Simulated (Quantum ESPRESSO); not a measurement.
## The states of the two spins in MnAs

Wanted: the exchange-split electronic structure of MnAs.

Calculated with Quantum ESPRESSO 7.5; PBE; plane waves with GBRV 1.5 PBE potentials, no spin-orbit coupling.

The database entry behind the starting cell differs from later determinations by our own check (0.1 to 0.3 % short, probably kX units), so it need not match the best structure at ambient conditions.

**1. The structure**

The structure is hexagonal, space group P6_3/mmc (No. 194). Conventional cell: a = 3.710 Å, b = 3.710 Å, c = 5.691 Å, α = 90.00°, β = 90.00°, γ = 120.00°. Nearest to Mn lie 6 As at 2.57 Å and 2 Mn at 2.85 Å. As has 6 Mn at 2.57 Å nearest. Farther neighbours are not listed.

The cell comes from the Crystallography Open Database.

**2. The magnetic state**

This state came out lowest in a comparison of starts that is told elsewhere.

Contents of pw.in:

```
&CONTROL
  calculation = 'scf'
  prefix = 'pwscf'
  outdir = './tmp'
  pseudo_dir = './pseudo'
  disk_io = 'low'
/
&SYSTEM
  ibrav = 0
  celldm(1) = 8
  nat = 4
  ntyp = 2
  ecutwfc = 40
  ecutrho = 280
  nbnd = 36
  occupations = 'smearing'
  smearing = 'fd'
  degauss = 0.00367493
  nspin = 2
  starting_magnetization(1) = 0.2333
  starting_magnetization(2) = 0
/
&ELECTRONS
  conv_thr = 8d-09
  electron_maxstep = 150
  mixing_beta = 0.3
/
ATOMIC_SPECIES
Mn     54.9380 mn_pbe_v1.5.uspp.F.UPF
As     74.9216 as_pbe_v1.uspp.F.UPF
CELL_PARAMETERS alat
   0.8763604902952    0.0000000000000    0.0000000000000
  -0.4381802451476    0.7589504474591    0.0000000000000
   0.0000000000000    0.0000000000000    1.3443039219057
ATOMIC_POSITIONS crystal
Mn      0.0000000000    0.0000000000    0.0000000000
Mn      0.0000000000    0.0000000000    0.5000000000
As      0.3333333333    0.6666666667    0.2500000000
As      0.6666666667    0.3333333333    0.7500000000
K_POINTS automatic
8 8 8 0 0 0
```

Started as:

```
$ OMP_NUM_THREADS=1 mpirun -n 2 pw.x -nk 2 -in pw.in > pw.out
```

The log of the run:

```text
Program PWSCF v.7.5 starts

     Message from routine setup:
     using ibrav=0 with symmetry is DISCOURAGED, use correct ibrav instead

     K-points division:     npool     =       2
     Subspace diagonalization in iterative solution of the eigenvalue problem:

     bravais-lattice index     =            0
     lattice parameter (alat)  =       8.0000  a.u.
     unit-cell volume          =     457.7872 (a.u.)^3
     number of atoms/cell      =            4
     number of atomic types    =            2
     number of electrons       =        40.00
     number of Kohn-Sham states=           36
     kinetic-energy cutoff     =      40.0000  Ry
     charge density cutoff     =     280.0000  Ry
     scf convergence threshold =      8.0E-09
     mixing beta               =       0.3000
     number of iterations used =            8  plain     mixing
     Exchange-correlation= SLA  PW   PBE  PBE
                           (   1   4   3   4   0   0   0)

     celldm(1)=   8.000000  celldm(2)=   0.000000  celldm(3)=   0.000000
     celldm(4)=   0.000000  celldm(5)=   0.000000  celldm(6)=   0.000000

     crystal axes: (cart. coord. in units of alat)
               a(1) = (   0.876360   0.000000   0.000000 )
               a(2) = (  -0.438180   0.758950   0.000000 )
               a(3) = (   0.000000   0.000000   1.344304 )

     reciprocal axes: (cart. coord. in units 2 pi/alat)
               b(1) = (  1.141083  0.658805 -0.000000 )
               b(2) = (  0.000000  1.317609  0.000000 )
               b(3) = (  0.000000 -0.000000  0.743879 )

     PseudoPot. # 1 for Mn read from file:
     mn_pbe_v1.5.uspp.F.UPF
     Pseudo is Ultrasoft + core correction, Zval = 15.0

     PseudoPot. # 2 for As read from file:
     as_pbe_v1.uspp.F.UPF
     Pseudo is Ultrasoft + core correction, Zval =  5.0

     atomic species   valence    mass     pseudopotential
     Mn               15.00    54.93800     Mn( 1.00)
     As                5.00    74.92160     As( 1.00)

     Starting magnetic structure
     atomic species   magnetization
     Mn              0.233
     As              0.000

     24 Sym. Ops., with inversion, found (12 have fractional translation)

   Cartesian axes

     site n.     atom                  positions (alat units)
         1        Mn     tau(   1) = (   0.0000000   0.0000000   0.0000000  )
         2        Mn     tau(   2) = (   0.0000000   0.0000000   0.6721520  )
         3        As     tau(   3) = (  -0.0000000   0.5059670   0.3360760  )
         4        As     tau(   4) = (   0.4381802   0.2529835   1.0082279  )

     number of k points=    50  Fermi-Dirac smearing, width (Ry)=  0.0037
                       cart. coord. in units 2pi/alat
        k(    1) = (   0.0000000   0.0000000   0.0000000), wk =   0.0019531
        k(    2) = (   0.0000000   0.0000000   0.0929849), wk =   0.0039062
        k(    3) = (   0.0000000   0.0000000   0.1859699), wk =   0.0039062
        k(    4) = (   0.0000000   0.0000000   0.2789548), wk =   0.0039062
        k(    5) = (   0.0000000   0.0000000  -0.3719397), wk =   0.0019531
        [... 45 further k-points ...]

     Dense  grid:    36183 G-vectors     FFT dimensions: (  40,  40,  60)

     Smooth grid:    15685 G-vectors     FFT dimensions: (  30,  30,  48)

     Check: negative core charge=   -0.000025
     Generating pointlists ...
     new r_m :   0.2506 (alat units)  2.0045 (a.u.) for type    1
     new r_m :   0.2506 (alat units)  2.0045 (a.u.) for type    2

     Initial potential from superposition of free atoms

     starting charge      38.9993, renormalised to      40.0000
     Starting wfcs are   34 randomized atomic wfcs +    2 random wfcs

     Self-consistent Calculation

     iteration #  1     ecut=    40.00 Ry     beta= 0.30
     Davidson diagonalization with overlap
     ethr =  1.00E-02,  avg # of iterations =  5.1

     total energy              =    -502.16137770 Ry
     estimated scf accuracy    <       2.84509907 Ry

     total magnetization       =     6.00 Bohr mag/cell
     absolute magnetization    =     6.22 Bohr mag/cell

     iteration #  2     ecut=    40.00 Ry     beta= 0.30
     Davidson diagonalization with overlap
     ethr =  7.11E-03,  avg # of iterations =  2.1

     total energy              =    -502.66279663 Ry
     estimated scf accuracy    <       2.56759726 Ry

     total magnetization       =     4.89 Bohr mag/cell
     absolute magnetization    =     5.62 Bohr mag/cell

     [... further iterations left out ...]

     iteration # 11     ecut=    40.00 Ry     beta= 0.30
     Davidson diagonalization with overlap
     ethr =  2.51E-09,  avg # of iterations =  5.0

     total energy              =    -503.02550476 Ry
     estimated scf accuracy    <       0.00000005 Ry

     total magnetization       =     6.28 Bohr mag/cell
     absolute magnetization    =     7.07 Bohr mag/cell

     iteration # 12     ecut=    40.00 Ry     beta= 0.30
     Davidson diagonalization with overlap
     ethr =  1.15E-10,  avg # of iterations =  3.8

     Magnetic moment per site  (integrated on atomic sphere of radius R)
     atom   1 (R=0.251)  charge= 13.3562  magn=  3.1675
     atom   2 (R=0.251)  charge= 13.3562  magn=  3.1675
     atom   3 (R=0.251)  charge=  2.9982  magn= -0.1307
     atom   4 (R=0.251)  charge=  2.9982  magn= -0.1307

     End of self-consistent calculation

     Number of k-points >= 100: set verbosity='high' to print the bands.

     the Fermi energy is    11.2766 ev

!    total energy              =    -503.02550483 Ry
     estimated scf accuracy    <          4.4E-09 Ry
     smearing contrib. (-TS)   =      -0.00168930 Ry
     internal energy E=F+TS    =    -503.02381553 Ry

     The total energy is F=E-TS. E is the sum of the following terms:
     one-electron contribution =    -273.69872842 Ry
     hartree contribution      =     152.63980676 Ry
     xc contribution           =    -116.47953186 Ry
     ewald contribution        =    -265.48536201 Ry

     total magnetization       =     6.28 Bohr mag/cell
     absolute magnetization    =     7.07 Bohr mag/cell

     convergence has been achieved in  12 iterations

=------------------------------------------------------------------------------=
   JOB DONE.
=------------------------------------------------------------------------------=
```

Elapsed: 2.2 min, on 2 MPI ranks of Arm Neoverse N1, shared host; peak memory 0.35 GiB.

Spin moment in the atom's sphere by atom:

```tsv
atom	spin moment in the atom's sphere (μB)
Mn1	3.17
Mn2	3.17
As3	-0.13
As4	-0.13
```

This step gave:

- smearing term TS: 0.02298 eV
- magnetization: 6.278 μB
- absolute magnetization: 7.073 μB
- final state: ferromagnetic

**3. Post-processing**

Contents of projwfc.in:

```
&PROJWFC
  prefix = 'pwscf'
  outdir = './tmp'
  filpdos = 'pdos'
  ngauss = 0
  degauss = 0.01
  DeltaE = 0.05
  Emin = 2.28
  Emax = 16.28
/
```

Started as:

```
$ OMP_NUM_THREADS=1 mpirun -n 2 projwfc.x -nk 2 -in projwfc.in > projwfc.out
```

The log of the run:

```text
[banner, memory and clock lines left out]
Program PROJWFC v.7.5 starts

     [... lines left out ...]
     IMPORTANT: XC functional enforced from input :
     Exchange-correlation= PBE
                           (   1   4   3   4   0   0   0)
     Any further DFT definition will be discarded
     Please, verify this is what you really want

     G-vector sticks info

     Check: negative core charge=   -0.000025

     Gaussian broadening (read from input): ngauss,degauss=   0    0.010000

     Calling projwave ....

  Problem Sizes
  natomwfc =           34
  nbnd     =           36
  nkstot   =          100
  npwx     =         1972
  nkb      =           72

     Atomic states used for projection
     (read from pseudopotential files):

     state #   1: atom   1 (Mn ), wfc  1 (l=0 m= 1)
     state #   2: atom   1 (Mn ), wfc  2 (l=1 m= 1)
     state #   3: atom   1 (Mn ), wfc  2 (l=1 m= 2)
     state #   4: atom   1 (Mn ), wfc  2 (l=1 m= 3)
     state #   5: atom   1 (Mn ), wfc  3 (l=0 m= 1)
     state #   6: atom   1 (Mn ), wfc  4 (l=2 m= 1)
     state #   7: atom   1 (Mn ), wfc  4 (l=2 m= 2)
     state #   8: atom   1 (Mn ), wfc  4 (l=2 m= 3)
     state #   9: atom   1 (Mn ), wfc  4 (l=2 m= 4)
     state #  10: atom   1 (Mn ), wfc  4 (l=2 m= 5)
     state #  11: atom   1 (Mn ), wfc  5 (l=1 m= 1)
     state #  12: atom   1 (Mn ), wfc  5 (l=1 m= 2)
     state #  13: atom   1 (Mn ), wfc  5 (l=1 m= 3)
     state #  14: atom   2 (Mn ), wfc  1 (l=0 m= 1)
     state #  15: atom   2 (Mn ), wfc  2 (l=1 m= 1)
     state #  16: atom   2 (Mn ), wfc  2 (l=1 m= 2)
     state #  17: atom   2 (Mn ), wfc  2 (l=1 m= 3)
     state #  18: atom   2 (Mn ), wfc  3 (l=0 m= 1)
     state #  19: atom   2 (Mn ), wfc  4 (l=2 m= 1)
     state #  20: atom   2 (Mn ), wfc  4 (l=2 m= 2)
     state #  21: atom   2 (Mn ), wfc  4 (l=2 m= 3)
     state #  22: atom   2 (Mn ), wfc  4 (l=2 m= 4)
     state #  23: atom   2 (Mn ), wfc  4 (l=2 m= 5)
     state #  24: atom   2 (Mn ), wfc  5 (l=1 m= 1)
     state #  25: atom   2 (Mn ), wfc  5 (l=1 m= 2)
     state #  26: atom   2 (Mn ), wfc  5 (l=1 m= 3)
     state #  27: atom   3 (As ), wfc  1 (l=0 m= 1)
     state #  28: atom   3 (As ), wfc  2 (l=1 m= 1)
     state #  29: atom   3 (As ), wfc  2 (l=1 m= 2)
     state #  30: atom   3 (As ), wfc  2 (l=1 m= 3)
     state #  31: atom   4 (As ), wfc  1 (l=0 m= 1)
     state #  32: atom   4 (As ), wfc  2 (l=1 m= 1)
     state #  33: atom   4 (As ), wfc  2 (l=1 m= 2)
     state #  34: atom   4 (As ), wfc  2 (l=1 m= 3)

 [... projections of the bands left out ...]

Lowdin Charges:

     Atom #   1: total charge =  15.4487, s =  2.4433, p =  7.3247, d =  5.6807,
                 spin up      =   9.4344, s =  1.2488,
                 spin up      =   9.4344, p =  3.6782, pz=  1.2320, px=  1.2231, py=  1.2231,
                 spin up      =   9.4344, d =  4.5075, dz2=  0.9440, dxz=  0.8609, dyz=  0.8609, dx2-y2=  0.9209, dxy=  0.9209,
                 spin down    =   6.0143, s =  1.1946,
                 spin down    =   6.0143, p =  3.6465, pz=  1.2363, px=  1.2051, py=  1.2051,
                 spin down    =   6.0143, d =  1.1732, dz2=  0.3178, dxz=  0.2384, dyz=  0.2384, dx2-y2=  0.1893, dxy=  0.1893,
                 polarization =   3.4201, s =  0.0542, p =  0.0316, d =  3.3343,
     Atom #   2: total charge =  15.4487, s =  2.4433, p =  7.3247, d =  5.6807,
                 spin up      =   9.4344, s =  1.2488,
                 spin up      =   9.4344, p =  3.6782, pz=  1.2320, px=  1.2231, py=  1.2231,
                 spin up      =   9.4344, d =  4.5075, dz2=  0.9440, dxz=  0.8609, dyz=  0.8609, dx2-y2=  0.9209, dxy=  0.9209,
                 spin down    =   6.0143, s =  1.1946,
                 spin down    =   6.0143, p =  3.6465, pz=  1.2363, px=  1.2051, py=  1.2051,
                 spin down    =   6.0143, d =  1.1732, dz2=  0.3178, dxz=  0.2384, dyz=  0.2384, dx2-y2=  0.1893, dxy=  0.1893,
                 polarization =   3.4201, s =  0.0542, p =  0.0316, d =  3.3343,
     Atom #   3: total charge =   4.4940, s =  1.3380, p =  3.1560, d =  0.0000,
                 spin up      =   2.1116, s =  0.6768,
                 spin up      =   2.1116, p =  1.4347, pz=  0.4779, px=  0.4784, py=  0.4784,
                 spin up      =   2.1116, d =  0.0000, dz2=  0.0000, dxz=  0.0000, dyz=  0.0000, dx2-y2=  0.0000, dxy=  0.0000,
                 spin down    =   2.3824, s =  0.6612,
                 spin down    =   2.3824, p =  1.7212, pz=  0.5764, px=  0.5724, py=  0.5724,
                 spin down    =   2.3824, d =  0.0000, dz2=  0.0000, dxz=  0.0000, dyz=  0.0000, dx2-y2=  0.0000, dxy=  0.0000,
                 polarization =  -0.2709, s =  0.0156, p = -0.2865, d =  0.0000,
     Atom #   4: total charge =   4.4940, s =  1.3380, p =  3.1560, d =  0.0000,
                 spin up      =   2.1116, s =  0.6768,
                 spin up      =   2.1116, p =  1.4347, pz=  0.4779, px=  0.4784, py=  0.4784,
                 spin up      =   2.1116, d =  0.0000, dz2=  0.0000, dxz=  0.0000, dyz=  0.0000, dx2-y2=  0.0000, dxy=  0.0000,
                 spin down    =   2.3824, s =  0.6612,
                 spin down    =   2.3824, p =  1.7212, pz=  0.5764, px=  0.5724, py=  0.5724,
                 spin down    =   2.3824, d =  0.0000, dz2=  0.0000, dxz=  0.0000, dyz=  0.0000, dx2-y2=  0.0000, dxy=  0.0000,
                 polarization =  -0.2709, s =  0.0156, p = -0.2865, d =  0.0000,
     Spilling Parameter:   0.0029
```

Elapsed: 3.8 s, on 2 MPI ranks; peak memory 0.12 GiB.

The density of states has structure finer than the step of the table below, so its rows give means over 0.5 eV, whole bins alone (the curve runs from -9.00 to 5.05 eV). Peaks (eV: height): up -5.50: 1.52, -3.45: 4.85, -2.25: 5.33, 4.90: 1.37; down -4.35: 1.37, -2.70: 2.95, 0.90: 5.95; Mn1 d up -3.50: 1.56, -2.25: 2.54; Mn1 d down -2.25: 0.557, 0.90: 2.72; As3 p up -5.50: 0.391, -3.50: 0.604, 0.10: 0.266, 1.85: 0.412.

Gaussian broadening of 0.136 eV on the SCF mesh. The density of states by energy, zero at the Fermi level; means over each step; values in states/eV/cell:

```tsv
energy (eV)	up	down	Mn1 d up	Mn1 d down	As3 p up	As3 p down
-7.0	2.4e-5	0	0	0	4.7e-6	0
-6.5	0.0874	2.0e-4	0.00747	4.7e-6	0.0245	7.6e-5
-6.0	0.792	0.189	0.0654	0.00762	0.213	0.0598
-5.5	1.31	0.929	0.138	0.0356	0.337	0.286
-5.0	1.20	1.20	0.189	0.0564	0.276	0.366
-4.5	0.966	0.997	0.215	0.0655	0.188	0.297
-4.0	2.86	0.644	0.840	0.0480	0.445	0.189
-3.5	4.02	0.964	1.28	0.0738	0.514	0.284
-3.0	2.05	2.01	0.827	0.265	0.135	0.560
-2.5	4.20	2.56	1.99	0.447	0.0600	0.682
-2.0	3.88	1.71	1.79	0.336	0.0806	0.430
-1.5	1.64	0.616	0.619	0.157	0.114	0.122
-1.0	1.58	0.409	0.518	0.152	0.162	0.0343
-0.5	1.22	0.905	0.332	0.374	0.172	0.0465
0.0	1.12	1.49	0.240	0.670	0.200	0.0224
0.5	0.958	2.78	0.167	1.27	0.209	0.0313
1.0	1.06	4.81	0.164	2.18	0.254	0.0934
1.5	1.15	2.83	0.151	1.21	0.311	0.112
2.0	1.15	2.09	0.141	0.780	0.345	0.145
2.5	0.586	1.55	0.0707	0.506	0.202	0.154
3.0	0.199	1.66	0.0212	0.455	0.0602	0.240
3.5	0.169	1.22	0.00333	0.301	0.00447	0.225
4.0	0.265	0.458	0.00357	0.0956	0.0119	0.0956
4.5	0.561	0.275	0.0102	0.0214	0.0435	0.0180
```

**4. Results**

```yaml
state: ferromagnetic
largest_moment_in_a_sphere: 3.17 μB
```

**Reading.** Distinct peaks of the density of states (up) stand at -5.50, -3.45, -2.25 and 4.90 eV; the one at -2.25 eV is strongest. These are Kohn–Sham states without spin–orbit coupling, on the mesh of the self-consistent run.

[Logs and program files are shortened in this print: banners, set-up blocks, solver, clock and traceback lines can be left out without a mark of their own.]

[Logs are printed without paths, hosts, clocks, repeated set-up lines and the standing remarks that a program may print on its own settings, such as how far it seeks lower states.]

[Hosts, paths, dates, database ids (printed as entryN), source tags and the programs' standing remarks are cut or masked in the printed files.]

[Where a cell is said to come from a database of computed structures, the database is the Materials Project.]
